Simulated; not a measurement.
# Charge state −3 of V_Ga in GaN (P6_3mc)

One charge state (−3) of a vacancy in GaN (P6_3mc), run in a cell of 72 host atoms with 1 Ga taken out.

Program: an electronic-structure code. Level of theory: plane-wave PAW DFT, r2SCAN and HSE06; relaxation and single points of a defect supercell at fixed charge in a uniform background. Results are calculated unless marked as measured.

### Step 1. The starting structure

The cell holds 71 atoms: 35 Ga and 36 N. Cell: a = 9.550 Å, b = 9.550 Å, c = 10.368 Å, α = 90.0°, β = 90.0°, γ = 120.0°. It derives from GaN (space group P6_3mc). Nearest the centre at fractional (0.444, 0.556, 0.500): N11 at 1.95 Å, N42 at 1.95 Å, N34 at 1.95 Å, N39 at 1.95 Å, Ga13 at 3.18 Å, Ga44 at 3.18 Å, Ga36 at 3.18 Å, Ga9 at 3.18 Å. The cell carries charge −3.

Structure file:

```xyz
71
Lattice="9.5498 0.0000 0.0000 -4.7749 8.2704 0.0000 0.0000 0.0000 10.3677" Properties=species:S:1:pos:R:3 pbc="T T T"
Ga    1.5916    0.9189    2.5873
Ga    0.0000    1.8378    5.1792
N     1.5916    0.9189    4.5405
N     0.0000    1.8378    1.9486
Ga    1.5916    0.9189    7.7711
Ga    0.0000    1.8378   10.3630
N     1.5916    0.9189    9.7243
N     0.0000    1.8378    7.1324
Ga    0.0000    3.6757    2.5873
Ga   -1.5917    4.5947    5.1792
N     0.0000    3.6757    4.5405
N    -1.5917    4.5947    1.9486
Ga    0.0000    3.6757    7.7711
Ga   -1.5917    4.5947   10.3630
N     0.0000    3.6757    9.7243
N    -1.5917    4.5947    7.1324
Ga   -1.5917    6.4325    2.5873
Ga   -3.1833    7.3515    5.1792
N    -1.5917    6.4325    4.5405
N    -3.1833    7.3515    1.9486
Ga   -1.5917    6.4325    7.7711
Ga   -3.1833    7.3515   10.3630
N    -1.5917    6.4325    9.7243
N    -3.1833    7.3515    7.1324
Ga    4.7750    0.9189    2.5873
Ga    3.1832    1.8378    5.1792
N     4.7750    0.9189    4.5405
N     3.1832    1.8378    1.9486
Ga    4.7750    0.9189    7.7711
Ga    3.1832    1.8378   10.3630
N     4.7750    0.9189    9.7243
N     3.1832    1.8378    7.1324
Ga    3.1833    3.6757    2.5873
N     3.1833    3.6757    4.5405
N     1.5916    4.5947    1.9486
Ga    3.1833    3.6757    7.7711
Ga    1.5916    4.5947   10.3630
N     3.1833    3.6757    9.7243
N     1.5916    4.5947    7.1324
Ga    1.5917    6.4325    2.5873
Ga    0.0000    7.3515    5.1792
N     1.5917    6.4325    4.5405
N     0.0000    7.3515    1.9486
Ga    1.5917    6.4325    7.7711
Ga    0.0000    7.3515   10.3630
N     1.5917    6.4325    9.7243
N     0.0000    7.3515    7.1324
Ga    7.9582    0.9189    2.5873
Ga    6.3666    1.8378    5.1792
N     7.9582    0.9189    4.5405
N     6.3666    1.8378    1.9486
Ga    7.9582    0.9189    7.7711
Ga    6.3666    1.8378   10.3630
N     7.9582    0.9189    9.7243
N     6.3666    1.8378    7.1324
Ga    6.3666    3.6757    2.5873
Ga    4.7749    4.5947    5.1792
N     6.3666    3.6757    4.5405
N     4.7749    4.5947    1.9486
Ga    6.3666    3.6757    7.7711
Ga    4.7749    4.5947   10.3630
N     6.3666    3.6757    9.7243
N     4.7749    4.5947    7.1324
Ga    4.7749    6.4325    2.5873
Ga    3.1833    7.3515    5.1792
N     4.7749    6.4325    4.5405
N     3.1833    7.3515    1.9486
Ga    4.7749    6.4325    7.7711
Ga    3.1833    7.3515   10.3630
N     4.7749    6.4325    9.7243
N     3.1833    7.3515    7.1324
```

The host's dielectric constants go in as inputs: (5.83, 5.83, 6.02) for the electrons alone, (10.10, 10.10, 11.19) with the ions, computed on the host (DFPT, PBEsol).

The cell's shortest repeat is 9.5 Å.

### Step 2. Relaxation, r2SCAN

Each atom starts 0.05 Å or so off its site in a random direction: a symmetric start keeps its symmetry, and would miss off-centre moves and Jahn–Teller distortions. Forces are taken at one point at (¼, ¼, ¼). The cell holds 3 electrons more than the neutral one, with a uniform background that keeps it neutral on the whole.

The input, qm3.relax/input.yaml:

```yaml
crystal:
  lattice:
    - [3.18327261, 0.0, 0.0]
    - [-1.5916363, 2.75679494, 0.0]
    - [0.0, 0.0, 5.18383173]
  atoms:
    - { symbol: Ga, position: [0.666667, 0.333333, 0.499106] }
    - { symbol: Ga, position: [0.333333, 0.666667, 0.999106] }
    - { symbol: "N", position: [0.666667, 0.333333, 0.875894] }
    - { symbol: "N", position: [0.333333, 0.666667, 0.375894] }
  supercell: [3, 3, 2]
  defects: [{ vacancy: 33 }]
total_charge: -3
basis:
  ecutwfc: 500
  xc_grid: 2
hamiltonian:
  xc: r2scan
  pseudopotentials: { kind: paw, paw: { folder: soft_1 } }
kpoints:
  mp_grid: { grid: [1, 1, 1], shift: [0.25, 0.25, 0.25] }
scf:
  occupations: { method: fixed }
  max_iter: 80
output:
  forces: true
  charged_corrections:
    epsilon: [5.83, 5.83, 6.02]
    static_epsilon: [10.1, 10.1, 11.19]
    defect_position: [0.444444, 0.555556, 0.499553]
relax:
  f_tol: 0.02
  max_steps: 60
  random_displacement: { amplitude: 0.05, seed: 3550 }
checkpoint:
  write: "../qm3.relax.run"
  compress: false
  write_wavefunctions: true
  write_every: 100000
```

On the command line:

```console
dft run input.yaml --threads 32 --pin off --max-ram 84787MiB --backend cuda --events-out ev --progress --plain --runs-dir out --max-vram 78GiB
```

Numbers of over 12 decimals in the logs are rounded to 6 here.

Output:

```text
[... repeated set-up lines and file paths are left out, and long positions are rounded to six places ...]
Engine: dft, aarch64-unknown-linux-gnu
Pseudopotentials: kind: paw
Pseudopotential: Ga, paw, valence charge 13, recommended cutoff 500 eV (meta_gga), soft_1/Ga.paw
Pseudopotential: N, paw, valence charge 5, recommended cutoff 500 eV (meta_gga), soft_1/N.paw
Functional definition: r2SCAN
  parameter k0 = 0.174
  parameter k1 = 0.065
  parameter a1 = 4.9479
  exchange = r2scan_x(k0 = k0, k1 = k1, a1 = a1)
  correlation = r2scan_c
[...]
Crystal: 71 atoms, lattice volume = 818.845 Å³
Basis set: ecut = 500 eV, 20899 PW (Γ), exchange–correlation on 144×144×160 points (8 copies of the dense FFT grid, shifted against one another)
Bands: 390, of which v1, the nominal top of the filled ones, is band 319 counted from 1 (318 counted from 0)
Symmetry: 1 space group operations
k-points: 1
Non-local potential: Ga, projectors of the file, l = 0: 2, l = 1: 2, l = 2: 3, l = 3: 1
Non-local potential: N, projectors of the file, l = 0: 2, l = 1: 2, l = 2: 1
PAW form: soft (Blöchl's): semilocal exchange-correlation on the pseudo side does not see the compensation charge
PAW frozen core: Ga, regenerated for the run's functional (the file was generated under x = pbe(κ = 0.804, μ = 0.219515), c = pbe(β = 0.066725))
PAW frozen core: N, regenerated for the run's functional (the file was generated under x = pbe(κ = 0.804, μ = 0.219515), c = pbe(β = 0.066725))
PAW one-centre angular grid: Ga, 590 points (default); XC on 160 Gauss nodes
PAW one-centre angular grid: N, 302 points (default); XC on 160 Gauss nodes
Initial density: superposition of atomic densities (chi_scale 0.1, normalization cell, long waves kept (reshape's long-wave potential 0.27 eV rms))
Initial wavefunctions: pseudopotential atomic-orbital guess
[...]
Functional: x = r2scan, c = r2scan; τ floored in thin density (d = 2e-4 eV/Å³)
SCF iter   1: F=—  HF=-146531.922240 eV  |Δ(HF+E_count)|=         —  Δρ=1.02e-1  dr2=8.12e1  dr2_τ=1.02e1  Hψ=1027
preconditioner: auto → Resta (q_TF=auto, 2.617 Å⁻¹)  ε∞=4.5  [insulator: Δε(μ)=2.951 eV  Ē_g=17.421 eV  n_scr=236 (ndim 8)  ℏωp=32.8 eV  f_vac=0.001  ε∞_Penn≈4.5]
SCF iter   2: F=—  HF=-146517.959703 eV  |Δ(HF+E_count)|=    1.40e1  Δρ=4.75e-2  dr2=1.06e1  dr2_τ=1.33e0  Hψ=752
[...]
SCF iter   9: F=-146520.118212 eV  HF=-146520.118217 eV  |Δ(HF+E_count)|=   2.00e-5  Δρ=2.97e-5  dr2=8.05e-6  dr2_τ=8.44e-7  Hψ=1196
SCF 1 converged in 9 iterations: F = -146520.118212 eV  dr2 = 8.05e-6
  greatest PAW one-centre occupation: 0.995 electrons in one spin orbital (limit 2), on the Ga atom at site 25 (counted from 0), in its partial waves of l = 2
relax step   1: F+E_penalty+E_count = -146520.11821215 eV  Δ(F+E_penalty+E_count) = +0.000e0 eV  max|allowed force component| = 2.999e0 eV/Å  Δτ_max = 0.0000 Å  (9 SCF iters, dr2 threshold 1.00e-5 eV, accepted)
[... the SCF cycles and remarks between the steps are left out from here to the last step ...]
relax step   2: F+E_penalty+E_count = -146523.19098067 eV  Δ(F+E_penalty+E_count) = -3.073e0 eV  max|allowed force component| = 1.264e0 eV/Å  Δτ_max = 0.1052 Å  (6 SCF iters, dr2 threshold 1.00e-4 eV, accepted)
relax step   3: F+E_penalty+E_count = -146523.82187258 eV  Δ(F+E_penalty+E_count) = -6.309e-1 eV  max|allowed force component| = 4.714e-1 eV/Å  Δτ_max = 0.2000 Å  (6 SCF iters, dr2 threshold 9.98e-5 eV, accepted)
relax step   4: F+E_penalty+E_count = -146523.95712241 eV  Δ(F+E_penalty+E_count) = -1.352e-1 eV  max|allowed force component| = 4.915e-1 eV/Å  Δτ_max = 0.1190 Å  (6 SCF iters, dr2 threshold 3.09e-5 eV, accepted)
relax step   5: F+E_penalty+E_count = -146523.99473022 eV  Δ(F+E_penalty+E_count) = -3.761e-2 eV  max|allowed force component| = 1.576e-2 eV/Å  Δτ_max = 0.0336 Å  (5 SCF iters, dr2 threshold 3.36e-5 eV, accepted)
[...]
iter 1 solved again at ethr=3.18e-9 eV; its pass at ethr=3.10e-3 eV (dr2=2.03e-5 eV) is discarded
[...]
SCF iter   4: F=-146523.994735 eV  HF=-146523.994735 eV  |Δ(HF+E_count)|=   5.31e-8  Δρ=2.84e-6  dr2=5.20e-8  dr2_τ=1.49e-9  Hψ=1467
SCF 6 converged in 4 iterations: F = -146523.994735 eV  dr2 = 5.20e-8
relax step   6: F+E_penalty+E_count = -146523.99473463 eV  Δ(F+E_penalty+E_count) = -4.409e-6 eV  max|allowed force component| = 1.645e-2 eV/Å  Δτ_max = 0.0000 Å  (4 SCF iters, accepted)
[...]
NSCF: frozen V_eff on 1 k-points
the band table was solved once a step of the walk had ended and its energy, with any forces and stress, was formed, with the checks that follow a solve (1859 applications of the Hamiltonian). They found nothing against the state; [...]
[...]
iter 1 solved again at ethr=8.43e-12 eV; its pass at ethr=3.10e-3 eV (dr2=5.38e-8 eV) is discarded
SCF iter   1: F=—  HF=-146523.994735 eV  |Δ(HF+E_count)|=         —  Δρ=2.84e-6  dr2=5.20e-8  dr2_τ=1.49e-9  Hψ=1403
[...]
SCF iter   2: F=-146523.994735 eV  HF=-146523.994735 eV  |Δ(HF+E_count)|=   2.79e-9  Δρ=1.54e-6  dr2=1.93e-8  dr2_τ=3.49e-10  Hψ=1032
SCF 7 converged in 2 iterations: F = -146523.994735 eV  dr2 = 1.93e-8
[...]
NSCF: frozen V_eff on 1 k-points
the band table was solved once a step of the walk had ended and its energy, with any forces and stress, was formed, with the checks that follow a solve (1442 applications of the Hamiltonian). They found nothing against the state; [...]
SCF converged after 2 iterations
Free energy (F): -146523.994735 eV
Harris-Foulkes:  -146523.994735 eV  (|F-HF|=2.74e-9)
Internal energy: -146523.994735 eV  (E = F + TS)
E sigma→0 (E₀):  -146523.994735 eV
Fermi energy:    10.141767 eV
--- Per-component energies (eV) ---
  E_band       = -720.592027
  E_kinetic    = 8585.262304
  E_local      = -51373.481985  (includes V_loc(G=0)·N_el)
  E_nonlocal   = -1818.618741
  E_hartree    = 32240.331098
  E_xc         = -4144.017401
  E_vxc        = -5027.931946  (∫ρ·V_xc dr)
  E_paw        = -75079.025302  (= ΣΔE_a)
  E_vpaw       = -15841.711838  (= ΣTr[D̂ρ^β])
  E_aug_tail   = 0.000912  (compensation charges beyond the density's cutoff)
  E_vtau       = 275.227596  (kinetic-family band-sum trace: ∫τ·v_τ [+ j·A + Jᵃ·Aᵃ] dr)
  E_ewald      = -54910.524001
  E_core_change = -23.921620  (= ΣΔE_core)
  E_smearing   = -0.000000  (= −TS)
  E_closure    = 0.000000  (closes the sum)
  E_deformation_potential = -53.173916  (in the stress; not in F)
  Σ components = -146523.994735   (vs F -146523.994735, Δ=0.00e0)
--- Forces (eV/Å), atoms counted from 1 ---
  atom   1  Ga    -0.00231093    -0.00160941    -0.00031718
  atom   2  Ga     0.00254463    -0.01308594    -0.00436920
  [... 4 atoms left out ...]
  [... 65 more lines of this table ...]
  max |Σ_I F_I| component: 1.59e-4 eV/Å
--- Charged-cell corrections in eV (Makov–Payne, q = -3.000 e, ε = [10.100, 10.100, 11.190]) ---
  F (periodic)     = -146523.994735  (uncorrected; the corrections below are reported, never added to it)
  E_corr1          = +1.888893  (monopole, q²α_M/2ε̄L, of the cell on which ε is isotropic)
  F Makov-Payne    = -146522.105842  (F + E_corr1; no measured alignment; for a localised charge, not one spread in a band: unchecked)
  no potential alignment in this run, which stands beside a crystal: run the host's input off dft write-host-input, and read the two finished runs by dft place-levels (neither reads a slab, a wire or a sheet, whose cell leaves a vacuum)
--- Band table (eV) ---
  k-point 0: bands = ["-7.5624", "-7.3848", "-7.2808", "-7.2314", "-7.0958", "-7.0002", "-6.9760", "-6.9692", "-6.9496", "-6.9099", [... rest cut ...]
--- Relaxed structure (6 steps of the walk, 6 accepted, 0 SCFs on fresh bases) ---
  F+E_penalty+E_count = -146523.99473463 eV   max|allowed force component| = 1.645e-2 eV/Å
  atoms:
    - { symbol: Ga, position: [0.223705, 0.111627, 0.250592] }
    - { symbol: Ga, position: [0.116709, 0.229545, 0.497890] }
    [... 4 atoms left out ...]
  [... 65 more lines of this table ...]
```

Wall time 6.2 s (1 × NVIDIA GB200 with 32 threads of Arm Neoverse V2, shared host); peak memory 1.7 GiB.

Step by step:

| step | energy less that of the first step (eV) | largest force component (eV/Å) |
| --- | --- | --- |
| 1 | 0.0000 | 2.9990 |
| 2 | -3.0728 | 1.2638 |
| 3 | -3.7037 | 0.4714 |
| 4 | -3.8389 | 0.4915 |
| 5 | -3.8765 | 0.0158 |
| 6 | -3.8765 | 0.0165 |

The atoms that moved most (Å, from the sites as typed, ahead of the random displacement, the mean shift of all atoms taken out):

| atom | dx | dy | dz | length |
| --- | --- | --- | --- | --- |
| N39 | 0.003 | -0.003 | 0.172 | 0.172 |
| N42 | -0.004 | 0.128 | -0.052 | 0.138 |
| N11 | -0.112 | -0.058 | -0.052 | 0.136 |
| N34 | 0.101 | -0.058 | -0.050 | 0.127 |
| Ga2 | 0.011 | 0.062 | -0.017 | 0.065 |
| Ga57 | -0.058 | -0.020 | -0.018 | 0.063 |
| Ga65 | -0.047 | -0.039 | -0.018 | 0.063 |
| Ga26 | -0.011 | 0.059 | -0.018 | 0.063 |

The largest force component ends at 0.0165 eV/Å, within the tolerance of 0.02 eV/Å. The energy fell by 3.88 eV, counted from the randomly displaced start.

Neighbours of the ideal centre at the end:

| atom | distance (Å) |
| --- | --- |
| N11 | 2.076 |
| N34 | 2.079 |
| N42 | 2.082 |
| N39 | 2.125 |
| Ga9 | 3.112 |
| Ga40 | 3.115 |
| Ga13 | 3.118 |
| Ga44 | 3.120 |
| Ga2 | 3.122 |
| Ga10 | 3.123 |
| Ga41 | 3.125 |
| Ga33 | 3.126 |
| Ga36 | 3.127 |
| Ga65 | 3.129 |
| Ga26 | 3.132 |
| Ga57 | 3.134 |

### Step 3. Single point

Defect states can disperse in a cell of this size, so the energy is taken again at a 2×2×2 shifted mesh, on the relaxed structure. This run also reports how far each state near the gap is spread.

The sampling is now a 2×2×2 shifted mesh.

The input, qm3.semi/input.yaml:

```yaml
crystal:
  checkpoint: "../qm3.relax.run"
  host: checkpoint
total_charge: -3
basis:
  ecutwfc: 500
  xc_grid: 2
hamiltonian:
  xc: r2scan
  pseudopotentials: { kind: paw, paw: { folder: soft_1 } }
kpoints:
  mp_grid: { grid: [2, 2, 2], shift: [0.5, 0.5, 0.5] }
scf:
  occupations: { method: fermi_dirac, width: 0.01 }
  max_iter: 80
output:
  forces: true
  charged_corrections:
    epsilon: [5.83, 5.83, 6.02]
    static_epsilon: [10.1, 10.1, 11.19]
    defect_position: [0.444444, 0.555556, 0.499553]
  eigenvalues: true
  eigenstates: { localisation: true }
checkpoint:
  read: "../qm3.relax.run"
  write: "../qm3.semi.run"
  compress: false
  write_wavefunctions: false
  write_every: 100000
```

Output:

```text
[...]
crystal.checkpoint: the structure is that of <dir>, a `relax` run, at its step 6: its result, under r2scan at a charge of -3 e; 71 atoms read, 0 with a starting moment; crystal.structure_sha256 for this input is
[...]
device memory: the entry about to start is reckoned to put 14.6 GiB on a device that reports 176.9 GiB free (of which the cap on the GPU budget leaves the run 78.0 GiB)
GPU FFT provider: cuFFT
GPU libraries: cuBLAS 13.8.1, cuFFT 12.4.0, cuSOLVER 12.3.2
GPU matrix products: emulated (plane waves: as basis.precision tells), large ones in fixed point in workspaces of 1.00 GiB
Crystal: 71 atoms, lattice volume = 818.845 Å³
Basis set: ecut = 500 eV, 20899 PW (Γ), exchange–correlation on 144×144×160 points (8 copies of the dense FFT grid, shifted against one another)
Bands: 390, of which v1, the nominal top of the filled ones, is band 319 counted from 1 (318 counted from 0)
Symmetry: 1 space group operations
[...]
k-points: 4 of 8 (time reversal used)
[...]
GPU buffer pool allocated for 414720 grid points (all kernels)
GPU transforms: local potential: pruned to the plane-wave sphere, on 72×72×75; band sums: pruned to the plane-wave sphere, on 72×72×80
[...]
SCF iter   7: F=-146522.441318 eV  HF=-146522.441318 eV  |Δ(HF+E_count)|=   2.26e-8  Δρ=2.93e-6  dr2=6.37e-8  dr2_τ=7.57e-9  Hψ=5743
SCF 1 converged in 7 iterations: F = -146522.441318 eV  dr2 = 6.37e-8
[...]
SCF converged after 7 iterations
Free energy (F): -146522.441318 eV
[...]
Internal energy: -146522.441318 eV  (E = F + TS)
E sigma→0 (E₀):  -146522.441318 eV
Fermi energy:    11.307194 eV
[...]
--- Forces (eV/Å), atoms counted from 1 ---
  atom   1  Ga    -0.01384609     0.00167583    -0.00432290
  atom   2  Ga     0.00000691    -0.01623260    -0.00691305
  [... 4 atoms left out ...]
  [... 65 more lines of this table ...]
  max |Σ_I F_I| component: 1.49e-3 eV/Å
[...]
F Makov-Payne    = n/a  (the rows are of the electrons' constant alone; dft place-levels tells what screens the charge)
[...]
--- Band table (eV) ---
[...]
```

Wall time 3.4 s (1 × NVIDIA GB200 with 32 threads); peak memory 1.6 GiB.

Under r2SCAN at a 2×2×2 shifted mesh the largest force component on this structure is 0.09 eV/Å.

From eigenstates.tsv, first k-point; energies on the run's zero. The participation number counts the atoms that a state is spread over, of 71; bands count from 0.

| spin | band | energy (eV) | occupation | participation | largest share on | share |
| --- | --- | --- | --- | --- | --- | --- |
| both | 313 | 8.724 | 2.00 | 39.2 | N11 | 0.07 |
| both | 314 | 8.815 | 2.00 | 34.2 | N42 | 0.07 |
| both | 315 | 9.133 | 2.00 | 9.8 | N34 | 0.18 |
| both | 316 | 9.625 | 2.00 | 7.1 | N11 | 0.25 |
| both | 317 | 9.928 | 2.00 | 5.8 | N39 | 0.34 |
| both | 318 | 10.159 | 2.00 | 5.2 | N34 | 0.36 |
| both | 319 | 13.005 | 0.00 | 65.9 | N54 | 0.02 |
| both | 320 | 13.731 | 0.00 | 57.4 | N62 | 0.03 |
| both | 321 | 13.877 | 0.00 | 58.6 | N35 | 0.03 |
| both | 322 | 14.033 | 0.00 | 62.0 | Ga48 | 0.03 |
| both | 323 | 14.062 | 0.00 | 60.9 | Ga22 | 0.03 |

Under r2SCAN at the first k-point of a 2×2×2 shifted mesh, the highest filled state is spread over 5 of 71 atoms, and the lowest empty one, 2.85 eV above it, is spread over 66 of 71 atoms.

(Part 1 of 2 ends here.)

[Logs are printed without paths, hosts, clocks, repeated set-up lines and the standing remarks that a program may print on its own settings, such as how far it seeks lower states.]

[Hosts, paths, dates, database ids (printed as entryN), source tags and the programs' standing remarks are cut or masked in the printed files.]

[A defect's name tells the site on which it was built; relaxed atoms can leave that site.]

[For some hosts the program warned that the k-mesh of the response run may be too coarse for force constants and the static dielectric constant; such warnings are not shown here.]
